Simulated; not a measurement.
## What CsPbF3 (Pm-3m) distorts into

Which phase does CsPbF3 (Pm-3m) fall into along its unstable mode, and how much energy does it gain?

Main program and level: unnamed code; DFT PBEsol, scalar-relativistic, plane waves, PAW; PAW set soft_1.

### 1. Starting point

The structure is cubic, space group Pm-3m (No. 221). The conventional cell has a = 4.814 Å, b = 4.814 Å, c = 4.814 Å, α = 90.00°, β = 90.00°, γ = 90.00°. Cs has 12 F at 3.40 Å nearest. Nearest to Pb lie 6 F at 2.41 Å. Nearest to F lie 2 Pb at 2.41 Å and 4 Cs at 3.40 Å. Farther neighbours and most contacts between anions are not listed.

### 2. Response at finite wavevector

The cell comes from relaxations at this level that are not shown. Stability and thermal properties need the whole zone. Linear response on a 2×2×2 q mesh gives force constants as far as a supercell of that size would, and the tensors from the zone-centre run are typed in so that the long-range dipole term is interpolated apart.

input.yaml reads:

```yaml
crystal:
  lattice:
    - [4.8142946559, 0.0, 0.0]
    - [0.0, 4.8142946559, 0.0]
    - [0.0, 0.0, 4.8142946559]
  atoms:
    - { symbol: Cs, position: [0.5, 0.5, 0.5] }
    - { symbol: Pb, position: [0.0, 0.0, 0.0] }
    - { symbol: F, position: [0.5, 0.0, 0.0] }
    - { symbol: F, position: [0.0, 0.5, 0.0] }
    - { symbol: F, position: [0.0, 0.0, 0.5] }
kpoints:
  mp_grid: { grid: [6, 6, 6] }
hamiltonian:
  xc: pbesol
  pseudopotentials: { kind: paw, paw: { folder: soft_1 }, xc_functional: pbe }
scf:
  occupations: { method: fixed }
output:
  eigenvalues: true
phonons:
  method: dfpt
  qmesh: [2, 2, 2]
  temperatures: { t_max: 1000, t_step: 50 }
  qpath:
    path:
      - [[0.0, 0.0, 0.0], [0.0, 0.5, 0.0], [0.5, 0.5, 0.0], [0.0, 0.0, 0.0], [0.5, 0.5, 0.5], [0.0, 0.5, 0.0]]
      - [[0.5, 0.5, 0.5], [0.5, 0.5, 0.0]]
    npoints: 10
  non_analytic_term:
    high_frequency_dielectric_tensor: [[3.0776, 0.0, 0.0], [0.0, 3.0776, 0.0], [0.0, 0.0, 3.0776]]
    born_effective_charges:
      - { species: Cs, tensor: [[1.3222, 0.0, 0.0], [0.0, 1.3222, 0.0], [0.0, 0.0, 1.3222]] }
      - { species: Pb, tensor: [[3.2897, 0.0, 0.0], [0.0, 3.2897, 0.0], [0.0, 0.0, 3.2897]] }
      - { species: F, tensor: [[-3.1733, 0.0, 0.0], [0.0, -0.7193, 0.0], [0.0, 0.0, -0.7193]] }
      - { species: F, tensor: [[-0.7193, 0.0, 0.0], [0.0, -3.1733, 0.0], [0.0, 0.0, -0.7193]] }
      - { species: F, tensor: [[-0.7193, 0.0, 0.0], [0.0, -0.7193, 0.0], [0.0, 0.0, -3.1733]] }
    source: "zone-centre run at this cell"
```

Run with:

```
$ dft run input.yaml --threads 4 --pin off --max-ram 10240MiB --backend cpu --events-out ev --progress --plain --runs-dir out
```

Numbers of over 12 decimals in the logs are rounded to 6 here.

The log of the run:

```text
Engine: dft, aarch64-unknown-linux-gnu
Pseudopotentials: kind: paw
Pseudopotential: Cs, paw, valence charge 9, recommended cutoff 420 eV (normal), soft_1/Cs.paw
Pseudopotential: Pb, paw, valence charge 14, recommended cutoff 420 eV (normal), soft_1/Pb.paw
Pseudopotential: F, paw, valence charge 7, recommended cutoff 420 eV (normal), soft_1/F.paw
Functional definition: PBEsol
  exchange = pbesol_x
  correlation = pbesol_c
Crystal: 5 atoms, lattice volume = 111.583 Å³
Basis set: ecut = 420 eV, 2109 PW (Γ), exchange–correlation on 72×72×72 points (8 copies of the dense FFT grid, shifted against one another)
Bands: 27, of which v1, the nominal top of the filled ones, is band 22 counted from 1 (21 counted from 0)
Symmetry: 48 space group operations
k-points: 20 of 216
Non-local potential: Cs, projectors of the file, l = 0: 3, l = 1: 2, l = 2: 2, l = 3: 2
Non-local potential: Pb, projectors of the file, l = 0: 2, l = 1: 2, l = 2: 2, l = 3: 1
Non-local potential: F, projectors of the file, l = 0: 2, l = 1: 2, l = 2: 1
PAW form: soft (Blöchl's): semilocal exchange-correlation on the pseudo side does not see the compensation charge
PAW frozen core: Cs, regenerated for the run's functional, and the local potential with it (the file was generated under x = pbe(κ = 0.804, μ = 0.219515), c = pbe(β = 0.066725))
PAW frozen core: Pb, regenerated for the run's functional, and the local potential with it (the file was generated under x = pbe(κ = 0.804, μ = 0.219515), c = pbe(β = 0.066725))
PAW frozen core: F, regenerated for the run's functional, and the local potential with it (the file was generated under x = pbe(κ = 0.804, μ = 0.219515), c = pbe(β = 0.066725))
PAW one-centre angular grid: Cs, 194 points (default); XC on 64 Gauss nodes
PAW one-centre angular grid: Pb, 590 points (default); XC on 64 Gauss nodes
PAW one-centre angular grid: F, 110 points (default); XC on 64 Gauss nodes
Initial density: superposition of atomic densities (chi_scale 0.1, normalization cell, long waves kept (reshape's long-wave potential 0.01 eV rms))
Initial wavefunctions: pseudopotential atomic-orbital guess
Functional: x = pbesol(κ = 0.804, μ = 0.123457), c = pbesol(β = 0.046)
SCF iter   1: F=—  HF=-19752.249015 eV  |F-HF|=—  |Δ(HF+E_count)|=         —  Δρ=1.25e-1  dr2=1.46e1  ethr=3.10e-3  ⟨swp⟩=4.8  Hψ=2341  notcnv=0  defer=46
preconditioner: auto → Resta (q_TF=auto, 2.336 Å⁻¹)  ε∞=3.6  [insulator: Δε(μ)=0.453 eV  Ē_g=14.206 eV  n_scr=26 (ndim 8)  ℏωp=22.8 eV  f_vac=0.011  ε∞_Penn≈3.6]
SCF iter   2: F=—  HF=-19749.096754 eV  |F-HF|=—  |Δ(HF+E_count)|=    3.15e0  Δρ=5.64e-2  dr2=2.36e0  ethr=3.10e-3  ⟨swp⟩=3.4  Hψ=1415  notcnv=0  defer=47
SCF iter   3: F=—  HF=-19748.584714 eV  |F-HF|=—  |Δ(HF+E_count)|=   5.12e-1  Δρ=1.46e-2  dr2=4.40e-1  ethr=3.10e-3  ⟨swp⟩=2.0  Hψ=1145  notcnv=0  defer=33
SCF iter   4: F=—  HF=-19748.454214 eV  |F-HF|=—  |Δ(HF+E_count)|=   1.31e-1  Δρ=4.72e-3  dr2=3.04e-2  ethr=1.00e-3  ⟨swp⟩=2.9  Hψ=1069  notcnv=0  defer=56
SCF iter   5: F=—  HF=-19748.450416 eV  |F-HF|=—  |Δ(HF+E_count)|=   3.80e-3  Δρ=9.62e-4  dr2=1.08e-3  ethr=6.90e-5  ⟨swp⟩=2.5  Hψ=995  notcnv=0  defer=59
SCF iter   6: F=—  HF=-19748.450914 eV  |F-HF|=—  |Δ(HF+E_count)|=   4.99e-4  Δρ=2.37e-4  dr2=5.56e-5  ethr=2.46e-6  ⟨swp⟩=2.8  Hψ=896  notcnv=0  defer=57
SCF iter   7: F=—  HF=-19748.450924 eV  |F-HF|=—  |Δ(HF+E_count)|=   9.87e-6  Δρ=2.88e-5  dr2=7.99e-7  ethr=1.26e-7  ⟨swp⟩=2.0  Hψ=900  notcnv=0  defer=53
SCF iter   8: F=—  HF=-19748.450925 eV  |F-HF|=—  |Δ(HF+E_count)|=   2.90e-7  Δρ=7.36e-6  dr2=7.73e-8  ethr=1.82e-9  ⟨swp⟩=2.0  Hψ=908  notcnv=0  defer=40
SCF iter   9: F=—  HF=-19748.450925 eV  |F-HF|=—  |Δ(HF+E_count)|=   2.29e-7  Δρ=2.33e-6  dr2=6.86e-9  ethr=1.76e-10  ⟨swp⟩=2.0  Hψ=907  notcnv=0  defer=40
SCF iter  10: F=—  HF=-19748.450925 eV  |F-HF|=—  |Δ(HF+E_count)|=   8.53e-9  Δρ=3.30e-7  dr2=1.27e-10  ethr=1.56e-11  ⟨swp⟩=2.0  Hψ=901  notcnv=0  defer=40
SCF iter  11: F=-19748.450925 eV  HF=-19748.450925 eV  |F-HF|=0.00e0  |Δ(HF+E_count)|=  3.13e-10  Δρ=6.26e-8  dr2=3.57e-12  ethr=1.00e-12  ⟨swp⟩=13.9  Hψ=3676  notcnv=0
SCF 1 converged in 11 iterations: F = -19748.450925 eV  dr2 = 3.57e-12
  greatest PAW one-centre occupation: 0.985 electrons in one spin orbital (limit 2), on the Pb atom at site 1 (counted from 0), in its partial waves of l = 2
NSCF: frozen V_eff on 20 k-points
NSCF: frozen V_eff on 64 k-points
DFPT response loops at q = (0, 0, 0) (fractional): preconditioner auto → none (the input reference at scf.mixing.eps_inf says where Resta's filter doesn't serve); β = 0.50; Broyden in place of MSR1
NSCF: frozen V_eff on 128 k-points
DFPT response loops at q = (0, 0, -0.5) (fractional): preconditioner auto → Resta (q_TF=auto, 2.336 Å⁻¹)  ε∞=4.8 (no band partly filled); β = 1.00, the filter's whole step (`scf.mixing.beta` (0.50) is not read by the response loops at its default; to damp them type it under 1.00, their step now; it binds the ground state too); Broyden in place of MSR1
NSCF: frozen V_eff on 128 k-points
DFPT response loops at q = (0, -0.5, -0.5) (fractional): mixed as the last ones told, above
NSCF: frozen V_eff on 128 k-points
DFPT response loops at q = (-0.5, -0.5, -0.5) (fractional): mixed as the last ones told, above
SCF converged after 11 iterations
Free energy (F): -19748.450925 eV
Harris-Foulkes:  -19748.450925 eV  (|F-HF|=0.00e0)
Internal energy: -19748.450925 eV  (E = F + TS)
E sigma→0 (E₀):  -19748.450925 eV
Fermi energy:    5.576521 eV
--- Per-component energies (eV) ---
  E_band       = -220.320358
  E_kinetic    = 1026.732535
  E_local      = -3572.111625  (includes V_loc(G=0)·N_el)
  E_nonlocal   = 593.047818
  E_hartree    = 1395.935692
  E_xc         = -612.196388
  E_vxc        = -571.834761  (∫ρ·V_xc dr)
  E_paw        = -15809.068710  (= ΣΔE_a)
  E_vpaw       = -488.027896  (= ΣTr[D̂ρ^β])
  E_aug_tail   = 0.002092  (compensation charges beyond the density's cutoff)
  E_ewald      = -2771.126001
  E_core_change = 0.333662  (= ΣΔE_core)
  E_smearing   = -0.000000  (= −TS)
  E_closure    = -0.000000  (closes the sum)
  Σ components = -19748.450925   (vs F -19748.450925, Δ=0.00e0)
--- Band table (eV; the first three rows and the last of 20) ---
  k-point 0: bands = [... 18 lower, 1.9003, 2.0273, 2.0273, 2.0273, 9.9823, 10.2108, 10.2108, 11.8444, ... 1 higher]
  k-point 1: bands = [... 18 lower, 1.8874, 2.0075, 2.0075, 2.1424, 9.7935, 10.3607, 10.6007, 11.3970, ... 1 higher]
  k-point 2: bands = [... 18 lower, 1.8669, 1.9667, 1.9667, 2.9601, 9.1072, 10.6872, 11.0008, 11.0008, ... 1 higher]
  k-point 19: bands = [... 18 lower, 2.1952, 2.1952, 2.1952, 5.5765, 8.2028, 8.2028, 8.2028, 13.6671, ... 1 higher]
--- Phonons (Γ-DFPT): 4 representative perturbations + reference (Σ response iterations 14) ---
  ASR residual: 2.740e-5 → 0.000e0 eV/Å²; symmetrization residual: 5.722e-6 eV/Å²
  ASR residual per site (eV/Å²): 2.74e-5 9.97e-6 1.98e-5 1.98e-5 1.98e-5
  Γ frequencies (cm⁻¹): -51.62 -51.62 -51.62 0.00 0.00 0.00 24.61 24.61 24.61 54.77 54.77 54.77 169.78 169.78 169.78
--- Phonons (arbitrary-q DFPT): 4 irreducible q on the 2×2×2 mesh ---
  q = [0.0000, 0.0000, 0.0000] (star 1, of the zone-centre solve; hermiticity 2.79e-6, symmetrization 5.62e-12): -51.62 -51.62 -51.62 -0.00 0.00 0.00 24.61 24.61 24.61 54.77 54.77 54.77 169.78 169.78 169.78
  q = [0.0000, 0.0000, -0.5000] (star 3, 9 solved perturbations in 504 linear systems a pass and spin channel, the states on 64 of 216 k-point pairs; hermiticity 9.99e-7, symmetrization 3.87e-13): 6.06 6.06 17.09 17.09 37.98 37.98 53.07 57.53 61.46 68.97 68.97 157.08 167.79 167.79 385.02
  q = [0.0000, -0.5000, -0.5000] (star 3, 9 solved perturbations in 504 linear systems a pass and spin channel, the states on 64 of 216 k-point pairs; hermiticity 1.48e-6, symmetrization 2.97e-13): -65.70 -34.00 -34.00 26.97 34.06 51.79 51.79 71.22 71.22 127.30 127.30 156.42 165.57 325.38 409.05
  q = [-0.5000, -0.5000, -0.5000] (star 1, 4 solved perturbations in 184 linear systems a pass and spin channel, the states on 64 of 216 k-point pairs; hermiticity 3.14e-7, symmetrization 4.21e-12): -68.31 -68.31 -68.31 20.36 20.36 20.36 114.95 114.95 114.95 129.79 129.79 129.79 325.29 325.29 422.65
  sum rule: each row above includes the acoustic sum rule's correction from the zone centre's row sums; it moved no ω² by more than (0.53 cm⁻¹)²
  mesh force constants: q→R imaginary residual 9.32e-18; ASR residual 2.740e-5 → 0.000e0 eV/Å²; symmetrization residual 5.329e-15 eV/Å²
  interpolated dispersion: 63 rows × 15 modes
  density of states and harmonic sums: on the 14×14×14 q-mesh, interpolated from the force constants of a 2×2×2 supercell (with the dipole–dipole term of supplied tensors)
  largest difference from the sums on the solved wave vectors: F 3.16e-1 eV, S 3.63e-4 and C_V 7.52e-5 eV/K
  zero-point energy: 0.092495 eV/cell   skipped modes (ω ≤ 0): 331, of them read as no rigid motion or as one in doubt: 328 (2.800e0 modes/cell left out, lowest -68.31 cm⁻¹)   left out of the sums: 1.87e-1 of the cell's modes: C_V's classical limit lies that fraction below 3 k_B per atom; for a crystal, a wire or a layer, F and S can be off by more, and a phonons.interpolated_qmesh denser along its periods is the remedy for the sampling
```

The job ended after 2 min (4 threads of Arm Neoverse V2, shared host; peak memory 0.91 GiB).

Reading the cycles: dr2 is the Hartree energy of the density residual (eV), the measure of convergence; HF is the Harris–Foulkes estimate of the energy, which meets the free energy F at convergence.

Numbers from this step:

```yaml
gap_on_the_k_mesh: 2.626 eV
volume_per_atom: 22.32 Å³
sum_rule_residual_before_enforcement: 2.74e-5 eV/Å²
lowest_frequency_on_the_path: -68.31 cm⁻¹
point_group: m-3m
highest_frequency_on_the_path_or_at_a_solved_wavevector: 422.6 cm⁻¹
highest_optical_mode_at_the_zone_centre_no_lo_to_term: 169.8 cm⁻¹
lowest_optical_zone_centre_mode: -51.62 cm⁻¹
lowest_mode_on_the_q_mesh_acoustic_modes_at_gamma_apart: -68.31 cm⁻¹
```

Frequencies (cm⁻¹) solved at each irreducible wavevector; negative means imaginary. Frequencies by wavevector, by row:

| q in reciprocal lattice units | star | mode 1 | mode 2 | mode 3 | mode 4 | mode 13 | mode 14 | mode 15 |
| --- | --- | --- | --- | --- | --- | --- | --- | --- |
| 0 0 0 | 1 | -51.6 | -51.6 | -51.6 | 0 | 169.8 | 169.8 | 169.8 |
| 0 0 -0.5 | 3 | 6.1 | 6.1 | 17.1 | 17.1 | 167.8 | 167.8 | 385 |
| 0 -0.5 -0.5 | 3 | -65.7 | -34 | -34 | 27 | 165.6 | 325.4 | 409.1 |
| -0.5 -0.5 -0.5 | 1 | -68.3 | -68.3 | -68.3 | 20.4 | 325.3 | 325.3 | 422.6 |

Interpolated from a 2×2×2 q mesh, with the LO-TO term (at Γ the limit along the path; where Γ stands inside the path, tables give the limit on arrival). The phonon branches at the labelled points (cm⁻¹):

| point | branch 1 | branch 2 | branch 3 | branch 4 | branch 12 | branch 13 | branch 14 | branch 15 |
| --- | --- | --- | --- | --- | --- | --- | --- | --- |
| Γ | -52 | -52 | -49 | 0 | 60 | 170 | 170 | 348 |
| halfway | -37 | -37 | 15 | 15 | 118 | 169 | 169 | 365 |
| X | 6 | 6 | 17 | 17 | 157 | 168 | 168 | 385 |
| halfway | -54 | -20 | 5 | 23 | 154 | 167 | 267 | 390 |
| M | -66 | -34 | -34 | 27 | 156 | 166 | 325 | 409 |
| halfway | -50 | -16 | -16 | 26 | 127 | 168 | 245 | 364 |
| Γ | -52 | -52 | -49 | 0 | 60 | 170 | 170 | 348 |
| halfway | -48 | -48 | -46 | 25 | 126 | 250 | 250 | 365 |
| R | -68 | -68 | -68 | 20 | 130 | 325 | 325 | 423 |
| halfway | -56 | -51 | -44 | 23 | 146 | 254 | 278 | 394 |
| X | 6 | 6 | 17 | 17 | 157 | 168 | 168 | 385 |
| jump to R | -68 | -68 | -68 | 20 | 130 | 325 | 325 | 423 |
| halfway | -67 | -55 | -55 | 22 | 143 | 264 | 325 | 411 |
| M | -66 | -34 | -34 | 27 | 156 | 166 | 325 | 409 |

Symmetry leaves 4 wavevectors to solve. The lowest mode among them, the acoustic zeros apart, lies at q = (-0.5, -0.5, -0.5) and is imaginary, 68.3i cm⁻¹, so the energy falls along it.

### 3. The mode frozen in, largest atomic shift 0 Å

The mode followed lies at q = (-0.5, -0.5, -0.5) with frequency 68.3i cm⁻¹ and is 3-fold degenerate, the softest among the wavevectors solved. At small amplitude the distorted cell has space group no. 140 by a symmetry search on the positions. The undistorted cell that holds it gives the zero of energy on the same k mesh.

System of this step: CsPbF3. The structure is cubic, space group Pm-3m (No. 221). Conventional cell: a = 4.814 Å, b = 4.814 Å, c = 4.814 Å, α = 90.00°, β = 90.00°, γ = 90.00°. Nearest to Cs lie 12 F at 3.40 Å. Pb has 6 F at 2.41 Å nearest. F has 2 Pb at 2.41 Å and 4 Cs at 3.40 Å nearest. Farther neighbours and most contacts between anions are not listed.

input.yaml reads:

```yaml
crystal:
  lattice:
    - [4.8142946559, 4.8142946559, 0.0]
    - [4.8142946559, 0.0, 4.8142946559]
    - [4.8142946559, 0.0, -4.8142946559]
  atoms:
    - { symbol: Cs, position: [0.5, 0.25, 0.75] }
    - { symbol: Cs, position: [0.5, 0.75, 0.25] }
    - { symbol: Pb, position: [0.0, 0.0, 0.0] }
    - { symbol: Pb, position: [0.0, 0.5, 0.5] }
    - { symbol: F, position: [0.0, 0.25, 0.25] }
    - { symbol: F, position: [0.0, 0.75, 0.75] }
    - { symbol: F, position: [0.5, 0.75, 0.75] }
    - { symbol: F, position: [0.5, 0.25, 0.25] }
    - { symbol: F, position: [0.0, 0.25, 0.75] }
    - { symbol: F, position: [0.0, 0.75, 0.25] }
kpoints:
  mp_grid: { grid: [6, 6, 6] }
hamiltonian:
  xc: pbesol
  pseudopotentials: { kind: paw, paw: { folder: soft_1 }, xc_functional: pbe }
scf:
  occupations: { method: gaussian, width: 0.02 }
output:
  forces: true
  stress: true
  eigenvalues: true
```

The log of the run:

```text
[...]
Crystal: 10 atoms, lattice volume = 223.166 Å³
Basis set: ecut = 420 eV, 4285 PW (Γ), exchange–correlation on 96×96×96 points (8 copies of the dense FFT grid, shifted against one another)
Bands: 54, of which v1, the nominal top of the filled ones, is band 44 counted from 1 (43 counted from 0)
Symmetry: 96 space group operations
[...]
k-points: 16 of 216
[...]
k-point 0: bands = [... 40 lower, 2.1950, 2.1950, 2.1950, 5.5763, 8.2028, 8.2028, 8.2028, 9.9823, ... 4 higher]
  k-point 1: bands = [... 40 lower, 2.1546, 2.1546, 2.1744, 5.2112, 8.4414, 8.4414, 8.6313, 10.0055, ... 4 higher]
  k-point 2: bands = [... 40 lower, 2.0931, 2.1191, 2.5142, 4.4036, 9.0566, 9.0566, 9.4788, 10.0434, ... 4 higher]
  k-point 15: bands = [... 40 lower, 2.0228, 2.1377, 3.7165, 4.2312, 8.7936, 9.0826, 9.7393, 10.5244, ... 4 higher]
[key lines of the parts left out:]
SCF converged after 9 iterations
Free energy (F): -39496.902757 eV
Fermi energy:    6.889479 eV
P = ⅓ Tr σ = 0.0014 GPa (0.014 kbar)
```

The job ended after 3.5 s (4 threads; peak memory 0.69 GiB; 13 s of CPU time).

This step gave:

```yaml
pressure: 0.001432 GPa
gap_on_the_k_mesh: 2.627 eV
energy_from_the_undistorted_cell: 0 meV/atom
```

At this level the gap is 2.63 eV on the k-mesh of the self-consistent run, which can miss the band edges.

### 4. The mode frozen in, largest atomic shift 0.45 Å

The atoms are moved along the unstable eigenvector, the largest shift by 0.45 Å, with the cell fixed.

input.yaml, the sections that differ from step 3:

```yaml
crystal:
  lattice:
    - [4.8142946559, 4.8142946559, 0.0]
    - [4.8142946559, 0.0, 4.8142946559]
    - [4.8142946559, 0.0, -4.8142946559]
  atoms:
    - { symbol: Cs, position: [0.5, 0.25, 0.75] }
    - { symbol: Cs, position: [0.5, 0.75, 0.25] }
    - { symbol: Pb, position: [0.0, 0.0, 0.0] }
    - { symbol: Pb, position: [0.0, 0.5, 0.5] }
    - { symbol: F, position: [0.0, 0.25, 0.25] }
    - { symbol: F, position: [0.0, 0.75, 0.75] }
    - { symbol: F, position: [0.5, 0.7032641818, 0.7967358182] }
    - { symbol: F, position: [0.5, 0.2967358182, 0.2032641818] }
    - { symbol: F, position: [0.0934716365, 0.2032641818, 0.7032641818] }
    - { symbol: F, position: [-0.0934716365, 0.7967358182, 0.2967358182] }
# kpoints, hamiltonian, scf, output: as in step 3
```

The log of the run:

```text
[...]
Crystal: 10 atoms, lattice volume = 223.166 Å³
Basis set: ecut = 420 eV, 4285 PW (Γ), exchange–correlation on 96×96×96 points (8 copies of the dense FFT grid, shifted against one another)
Bands: 54, of which v1, the nominal top of the filled ones, is band 44 counted from 1 (43 counted from 0)
Symmetry: 16 space group operations
[...]
k-points: 30 of 216
[...]
k-point 0: bands = [... 40 lower, 2.1203, 2.1203, 2.2194, 5.2089, 8.1415, 8.1494, 8.1494, 10.0473, ... 4 higher]
  k-point 1: bands = [... 40 lower, 2.0975, 2.1087, 2.3038, 4.8912, 8.3569, 8.3686, 8.5269, 10.0057, ... 4 higher]
  k-point 2: bands = [... 40 lower, 2.0879, 2.0905, 2.5906, 4.1660, 8.9036, 8.9480, 9.2970, 9.9385, ... 4 higher]
  k-point 29: bands = [... 40 lower, 1.9807, 2.2137, 3.5050, 4.2652, 8.4463, 9.0731, 9.0731, 10.6050, ... 4 higher]
[key lines of the parts left out:]
SCF converged after 10 iterations
Free energy (F): -39496.966395 eV
Fermi energy:    6.675238 eV
P = ⅓ Tr σ = -0.6311 GPa (-6.311 kbar)
```

Run time: 6.5 s. Hardware: 4 threads; peak memory 0.76 GiB.

Numbers from this step:

| Item | Value |
| --- | --- |
| pressure | -0.6311 GPa |
| gap on the k-mesh | 2.933 eV |
| energy from the undistorted cell | -6.364 meV/atom |

The energy, extrapolated to zero smearing, is -6.36 meV/atom against the undistorted cell.

The run ends at a pressure of -0.63 GPa, with forces up to 8.8e-4 eV/Å.

### 5. Energy along the mode, all amplitudes (two of the runs are shown above)

An imaginary frequency means negative curvature, so the energy should fall and then rise again as anharmonic terms take over.

Numbers from this step:

```
depth at the lowest point sampled  : 6.364 meV/atom
largest atomic shift at that point : 0.45 Å
```

The energy from the parent by largest atomic shift:

| largest atomic shift (Å) | energy from the parent (meV/atom) |
| --- | --- |
| 0.000 | 0 |
| 0.040 | -0.104 |
| 0.080 | -0.409 |
| 0.140 | -1.21 |
| 0.220 | -2.74 |
| 0.320 | -4.87 |
| 0.450 | -6.36 |
| 0.600 | -2.74 |

Displacement at unit largest shift by atom:

| atom | x (Å) | y (Å) | z (Å) | size |
| --- | --- | --- | --- | --- |
| Cs1 | 0.00 | 0.00 | 0.00 | 0.00 |
| Cs2 | 0.00 | 0.00 | 0.00 | 0.00 |
| Pb3 | 0.00 | 0.00 | 0.00 | 0.00 |
| Pb4 | 0.00 | 0.00 | 0.00 | 0.00 |
| F5 | 0.00 | 0.00 | 0.00 | 0.00 |
| F6 | 0.00 | 0.00 | 0.00 | 0.00 |
| F7 | 0.00 | 0.00 | -1.00 | 1.00 |
| F8 | 0.00 | 0.00 | 1.00 | 1.00 |
| F9 | 0.00 | 1.00 | 0.00 | 1.00 |
| F10 | 0.00 | -1.00 | 0.00 | 1.00 |

The lowest of the steps tried is at 0.45 Å, 6.36 meV/atom below the parent; the bottom of the well need not coincide with a step.

[end of part 1 of 3]

[Logs are printed without paths, hosts, clocks, repeated set-up lines and the standing remarks that a program may print on its own settings, such as how far it seeks lower states.]

[Hosts, paths, dates, database ids (printed as entryN), source tags and the programs' standing remarks are cut or masked in the printed files.]
